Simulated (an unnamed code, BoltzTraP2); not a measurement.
## Strain and the band edges of HfSeS: cost of one run

unnamed code; DFT PBEsol+D4, scalar-relativistic, plane waves, PAW. The cell holds 3 atoms.

File input.yaml:

```yaml
crystal:
  lattice:
    - [3.6426561164, -2.826e-07, 0.0]
    - [-1.8213278122, 3.1389381851, 0.0]
    - [0.0, 0.0, 5.8735382693]
  atoms:
    - { symbol: Hf, position: [0.0, 0.0, 0.9872428838] }
    - { symbol: Se, position: [0.3333333333, 0.6666666667, 0.2646622925] }
    - { symbol: S, position: [0.6666666667, 0.3333333333, 0.7480948238] }
kpoints:
  mp_grid: { grid: [9, 9, 6] }
hamiltonian:
  xc: pbesol
  dispersion: d4
scf:
  occupations: { method: gaussian, width: 0.01 }
  n_extra_bands: 7
output:
  forces: true
  stress: true
  eigenvalues: true
  eigenstates:
    kpoints: [[0.5, 0.5, 0.5], [0.0, 0.5, 0.5], [0.5, 0.0, 0.5], [0.0, 0.0, 0.0]]
  write_potential: true
  volumetric_format: npy
relax:
  adjacent_minimum: "off"
  f_tol: 0.002
  max_steps: 30
```

Started as:

```bash
$ dft run input.yaml --threads 2 --pin off --max-ram 5120MiB --backend cpu --events-out ev --progress --plain --runs-dir out
```

The cutoff in use is 420 eV. For reference, a run of the same kind (3 atoms, 62 k-points, 31 bands and 1,315 plane waves; 30 SCF cycles) took 22 s and 0.49 GiB on the same hardware.

**Question.** How long does this run take on 2 threads of Intel Xeon Platinum 8488C (Sapphire Rapids), shared host, and how much memory does it need?

A cutoff of 420 eV is a sphere of radius 10.5 Å⁻¹, so a cell of 67 Å³ holds about V·G³/6π² = 1,312 plane waves. At two electrons a band, the 48 electrons need 24 bands, and 7 more are carried. Symmetry cuts the 9×9×6 mesh from 486 to 140 points. The run has 140 k-points, 31 bands and 1,311 plane waves. Taking the work of a cycle as k-points × spins × bands × plane waves, that is 2.3 times the reference, or 49 s at the reference's 30 cycles. The run needed 29 SCF cycles over 5 ionic steps, which makes it about 47 s. One copy of the wavefunctions takes 0.085 GiB at 16 bytes a coefficient, against 0.038 GiB in the reference; grids, projectors and work arrays come on top. Measured: about 45 s, with a peak of 0.6 GiB. The estimate holds within 25 %.

[Launcher and loader lines and one remark on files are left out of these logs.]

[Logs are printed without paths, hosts, clocks, repeated set-up lines and the standing remarks that a program may print on its own settings, such as how far it seeks lower states.]

[Hosts, paths, dates, database ids (printed as entryN), source tags and the programs' standing remarks are cut or masked in the printed files.]
